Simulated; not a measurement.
# AlN (F-43m): Zn_Al, q = 0, part 2 of 2

How does the lattice of AlN (F-43m) respond to Zn_Al at charge 0, and which states lie at the filling edge? The model is a cell of 54 host atoms with 1 Al taken out and 1 Zn put in.

Plane-wave PAW DFT, r2SCAN; relaxation and single points of a defect supercell.

So far: The structure; Geometry, r2SCAN.

**3. Levels and charges at this geometry**

Level of this step: plane-wave PAW DFT, r2SCAN; single point of a neutral defect supercell on the structure relaxed with r2SCAN; PAW set soft_1.

The relaxed structure is kept and the sampling changed to a 2×2×2 shifted mesh. This run also reports how far each state near the gap is spread, and the spin density at the nuclei.

The sampling is now a 2×2×2 shifted mesh.

Contents of q0_M1.point/input.yaml:

```yaml
crystal:
  checkpoint: "../q0_M1.relax.run"
  host: checkpoint
basis:
  ecutwfc: 500
  xc_grid: 2
hamiltonian:
  xc: r2scan
  pseudopotentials: { kind: paw, paw: { folder: soft_1 } }
kpoints:
  mp_grid: { grid: [2, 2, 2], shift: [0.5, 0.5, 0.5] }
magnetization:
  spin_polarized: true
  initial_magnetization: 1
  spin_locking: { lock_magnetization: hard }
scf:
  occupations: { method: fermi_dirac, width: 0.01 }
  max_iter: 100
output:
  forces: true
  eigenvalues: true
  charged_corrections:
    epsilon: 4.64
    static_epsilon: 8.51
    defect_position: [0.333333, 0.666667, 0.666667]
  eigenstates: { localisation: true }
  populations: true
  efg: {}
checkpoint:
  read: "../q0_M1.relax.run"
  write: "../q0_M1.point.run"
  compress: false
  write_wavefunctions: false
  write_every: 100000
```

Run with:

```console
$ dft run input.yaml --threads 4 --pin off --max-ram 7536MiB --backend cpu --events-out ev --progress --plain --runs-dir out
```

Numbers of over 12 decimals in the logs are rounded to 6 here.

The program printed:

```text
[...]
crystal.checkpoint: the structure is that of <dir>, a `relax` run, at its step 7: its result, under r2scan at a charge of 0 e; 54 atoms read, 0 with a starting moment; crystal.structure_sha256 for this input is
[...]
Crystal: 54 atoms, lattice volume = 563.102 Å³
Basis set: ecut = 500 eV, 14331 PW (Γ), exchange–correlation on 144×144×144 points (8 copies of the dense FFT grid, shifted against one another)
Bands: 167, of which v1, the nominal top of the filled ones, is band 113 counted from 1 (112 counted from 0)
Symmetry: 1 space group operations
[...]
k-points: 4 of 8 (time reversal used)
[...]
Stability of the state it starts from, as read at its close in the collinear treatment: not read, because the mixer in use, unlike msr1, does not test its closes by its own steps (another_mixer); its run was given moments
Starting moments: Σ|m| = 1 μB on 54 of 54 sites; this step starts from the density that it was given
[...]
SCF iter  12: F=-27848.286142 eV  HF=-27848.286142 eV  |F-HF|=7.49e-9  |Δ(HF+E_count)|=   1.82e-8  Δρ=1.42e-6 (↑1.33e-6 ↓1.42e-6)  dr2=2.46e-8  dr2_τ=2.73e-10  dr2_m=3.07e-10  M=1.000 μB ∫|m|=1.130 μB  ethr=4.44e-11  ⟨swp⟩=18.1  Hψ=8246  notcnv=0
SCF 1 converged in 12 iterations: F = -27848.286142 eV  dr2 = 2.46e-8
[...]
this state was not tested for a lower state beside it, because the mixer in use, unlike msr1, does not test its closes by its own steps (another_mixer; see scf.mixing.algorithm and scf.lower_state_search)
SCF converged after 12 iterations
Magnetization: 1.0000 μB (113.0000 up, 112.0000 down)
Absolute magnetization: 1.1348 μB (∫|ρ↑−ρ↓|, with the PAW one-centre terms)
[...]
Per-site moments (μB) at R_I (Å): [(7.907128233780007e-7, 0.779844), (0.000810761, 0.779480), (-2.500024979061558e-7, 0.779480), [... 51 left out ...]
Free energy (F): -27848.286142 eV
[...]
Internal energy: -27848.284804 eV  (E = F + TS)
E sigma→0 (E₀):  -27848.285473 eV
Entropy (-TS):   -0.001337 eV (-0.025 meV/atom)
Fermi energy:    7.158902 (↑ 9.045793, ↓ 7.158902) eV
[...]
--- Forces (eV/Å), atoms counted from 1 ---
  atom   1  Al    -0.00486406     0.03021881     0.02599530
  atom   2  N     -0.04838176    -0.02404154    -0.02054031
  [... 15 atoms left out ...]
  atom  18  N     -0.14274704     0.17729714     0.17146787
  [... 4 atoms left out ...]
  atom  23  Al     0.11456408    -0.03863250     0.01114914
  [... 6 atoms left out ...]
  atom  30  N     -0.20981952     0.02399651     0.09432151
  atom  31  Al     0.11779228     0.00746595    -0.04254430
  [... 2 atoms left out ...]
  atom  34  N     -0.20624692     0.10621332     0.02495104
  atom  35  Zn     0.35131697    -0.18796389    -0.18087649
  atom  36  N     -0.12655243    -0.07234250    -0.07268193
  [... 10 atoms left out ...]
  atom  47  Al    -0.04918488     0.09190340     0.00221519
  [... 3 atoms left out ...]
  atom  51  Al    -0.04408765    -0.01887284     0.09676866
  [... 1 atom left out ...]
  atom  53  Al    -0.00251547     0.08034179     0.09278530
  [... 1 atom left out ...]
  max |Σ_I F_I| component: 1.31e-2 eV/Å
--- PAW observables at the nuclei: V_zz in 10²¹ V/m², potentials from the cell's mean, atoms counted from 1 ---
  [... 34 lines on atoms farther from the defect left out ...]
  atom  18  N  V_zz =    +6.043835   η = 0.1032   by run symmetry: allowed
            electrostatic potential = -516.115838 V   contact ρ = 1412.627951 e/Å³   contact ρ_s (e/Å³): all electrons +0.354317, valence +0.750367
  [... 8 lines on atoms farther from the defect left out ...]
  atom  23  Al V_zz =    -0.722967   η = 0.2292   by run symmetry: allowed
[...]
atom  30  N  V_zz =    +2.858760   η = 0.2573   by run symmetry: allowed
[...]
atom  31  Al V_zz =    -0.722948   η = 0.2420   by run symmetry: allowed
[...]
atom  34  N  V_zz =    +2.875111   η = 0.2587   by run symmetry: allowed
[...]
atom  35  Zn V_zz =    +8.251147   η = 0.4700   by run symmetry: allowed
[...]
atom  36  N  V_zz =    +0.892192   η = 0.2359   by run symmetry: allowed
[...]
atom  47  Al V_zz =    +0.565930   η = 0.8647   by run symmetry: allowed
[...]
atom  51  Al V_zz =    +0.587305   η = 0.7957   by run symmetry: allowed
[...]
atom  53  Al V_zz =    -0.669263   η = 0.1006   by run symmetry: allowed
[...]
--- Band table (eV; the first three rows and the last of 8) ---
[...]
[... further k-points left out ...]
--- Löwdin populations: 54 sites ---
  site symbol       q [e]    m [muB]
     0     Al      1.8854    -0.0000
     1      N      6.0460     0.0011
  [... 15 atoms left out ...]
    17      N      5.9830     0.4058
  [... 4 atoms left out ...]
    22     Al      1.9036    -0.0020
  [... 6 atoms left out ...]
    29      N      6.1015     0.1685
    30     Al      1.9038    -0.0020
  [... 2 atoms left out ...]
    33      N      6.1008     0.1698
    34     Zn     10.4582     0.0246
    35      N      6.1522     0.0531
  [... 10 atoms left out ...]
    46     Al      1.9144    -0.0077
  [... 3 atoms left out ...]
    50     Al      1.9146    -0.0077
  [... 1 atom left out ...]
    52     Al      1.9121    -0.0016
  [... 1 atom left out ...]
  spilling = 0.008146 (of n_electrons = 225.000000)
```

Run time: 1.9 min. Hardware: 4 threads of Arm Neoverse V1, shared host; peak memory 3 GiB.

Under r2SCAN at a 2×2×2 shifted mesh the largest force component on this structure is 0.35 eV/Å, so it isn't at rest in these settings.

From eigenstates.tsv, first k-point; energies on the run's zero. The participation number counts the atoms that a state is spread over, of 54; bands count from 0.

| spin | band | energy (eV) | occupation | participation | largest share on | share |
| --- | --- | --- | --- | --- | --- | --- |
| down | 105 | 6.383 | 1.00 | 29.8 | N50 | 0.05 |
| down | 106 | 6.452 | 1.00 | 27.1 | N36 | 0.09 |
| down | 107 | 6.454 | 1.00 | 26.6 | N36 | 0.08 |
| down | 108 | 6.599 | 1.00 | 27.1 | N38 | 0.06 |
| down | 109 | 6.612 | 1.00 | 26.7 | N38 | 0.06 |
| down | 110 | 6.859 | 1.00 | 6.5 | N36 | 0.34 |
| down | 111 | 7.184 | 0.07 | 7.5 | N30 | 0.23 |
| down | 112 | 7.470 | 0.00 | 5.3 | N18 | 0.38 |
| down | 113 | 11.899 | 0.00 | 49.7 | Al9 | 0.03 |
| down | 114 | 11.955 | 0.00 | 49.8 | Al15 | 0.03 |
| down | 115 | 11.961 | 0.00 | 49.2 | Al9 | 0.03 |
| up | 107 | 6.417 | 1.00 | 28.8 | N36 | 0.07 |
| up | 108 | 6.544 | 1.00 | 26.0 | N18 | 0.08 |
| up | 109 | 6.565 | 1.00 | 26.5 | N38 | 0.06 |
| up | 110 | 6.728 | 1.00 | 8.6 | N36 | 0.28 |
| up | 111 | 6.832 | 1.00 | 14.3 | N18 | 0.12 |
| up | 112 | 6.905 | 1.00 | 10.2 | N34 | 0.19 |
| up | 113 | 11.892 | 0.00 | 50.0 | Al9 | 0.03 |
| up | 114 | 11.947 | 0.00 | 49.8 | Al11 | 0.03 |
| up | 115 | 11.957 | 0.00 | 49.2 | Al9 | 0.03 |
| up | 116 | 12.041 | 0.00 | 53.0 | N18 | 0.02 |
| up | 117 | 12.728 | 0.00 | 49.9 | Al17 | 0.03 |

Löwdin populations of the atoms near the centre, and their excess over far atoms of the same element, which can also hold differences between inequivalent host sites (the log counts sites from 0):

| atom | distance from the centre (Å) | electrons | excess |
| --- | --- | --- | --- |
| Zn35 | 0.07 | 10.458 | - |
| N30 | 2.00 | 6.102 | 0.057 |
| N34 | 2.00 | 6.101 | 0.056 |
| N36 | 2.00 | 6.152 | 0.108 |
| N18 | 2.04 | 5.983 | -0.061 |
| Al51 | 3.09 | 1.915 | 0.027 |
| Al47 | 3.09 | 1.914 | 0.027 |
| Al53 | 3.09 | 1.912 | 0.025 |

The largest moments in the atoms' spheres: N18 0.27, N34 0.12, N30 0.11, Zn35 0.06, N50 0.06, N42 0.06 μB.

Contact couplings A = (2/3) μ0 ge μB gN μN ρs / (2S h), for each element's most abundant magnetic isotope:

| atom | isotope | distance from the centre (Å) | contact spin density (e/Å³) | A (MHz) |
| --- | --- | --- | --- | --- |
| Zn35 | 67Zn | 0.07 | -1.25 | -51.9 |
| Al13 | 27Al | 3.10 | -0.118 | -20.4 |
| Al5 | 27Al | 3.11 | -0.118 | -20.3 |
| N18 | 14N | 2.04 | 0.354 | 17.0 |
| Al17 | 27Al | 3.12 | -0.0910 | -15.7 |
| Al51 | 27Al | 3.09 | -0.0650 | -11.2 |
| Al47 | 27Al | 3.09 | -0.0647 | -11.2 |
| Al21 | 27Al | 3.10 | -0.0507 | -8.8 |
| Al25 | 27Al | 3.10 | -0.0504 | -8.7 |
| Al33 | 27Al | 3.10 | -0.0409 | -7.1 |

From the caveats of place-levels on the r2SCAN run of this state at a 2×2×2 shifted mesh, each cut to its opening words:

- charge 0 (1 μB): flagged: stability check not made

**4. What came out**

| Item | Value |
| --- | --- |
| charge | 0 |
| total moment | 1.00 μB, locked in the input |
| energy gained in the first finished relaxation of this state as set up | 1.82 eV, from the randomly displaced start |
| largest displacement from the ideal sites | 0.15 Å |
| neighbours of Zn35 | N 1.97, N 1.98, N 1.98, N 2.11, Al 3.03, Al 3.03, Al 3.03, Al 3.09, Al 3.09 Å |
| move of Zn35 off its site | 0.07 Å |
| states at the filling edge | highest filled above lowest empty |
| largest moment in an atom's sphere | 0.27 μB on N18 |

At charge 0 the cell relaxes by 1.82 eV from its start (a figure that depends in part on that start) in its first finished relaxation; after the last one (r2SCAN) atoms stand up to 0.15 Å from the ideal sites. place-levels (r2SCAN) holds charge 0 at 1 μB, and puts (+1/0) at 0.04 eV and (0/−1) at 0.77 eV above the valence top, with a gap of 3.92 eV. The energy fell by 1.819 eV from the randomly displaced start; against the sites as typed, N18 ends farthest off, by 0.15 Å, once the mean shift is taken out. Under r2SCAN at a 2×2×2 shifted mesh, the highest filled level lies above the lowest empty one, over k-points or spin channels, under a smearing of 0.01 eV. Keep in mind: r2SCAN makes the gap too small and tends to spread out bound carriers; force components of up to 0.35 eV/Å remain in a run at the final settings.

[Logs are printed without paths, hosts, clocks, repeated set-up lines and the standing remarks that a program may print on its own settings, such as how far it seeks lower states.]

[Hosts, paths, dates, database ids (printed as entryN), source tags and the programs' standing remarks are cut or masked in the printed files.]

[A defect's name tells the site on which it was built; relaxed atoms can leave that site.]

[For some hosts the program warned that the k-mesh of the response run may be too coarse for force constants and the static dielectric constant; such warnings are not shown here.]
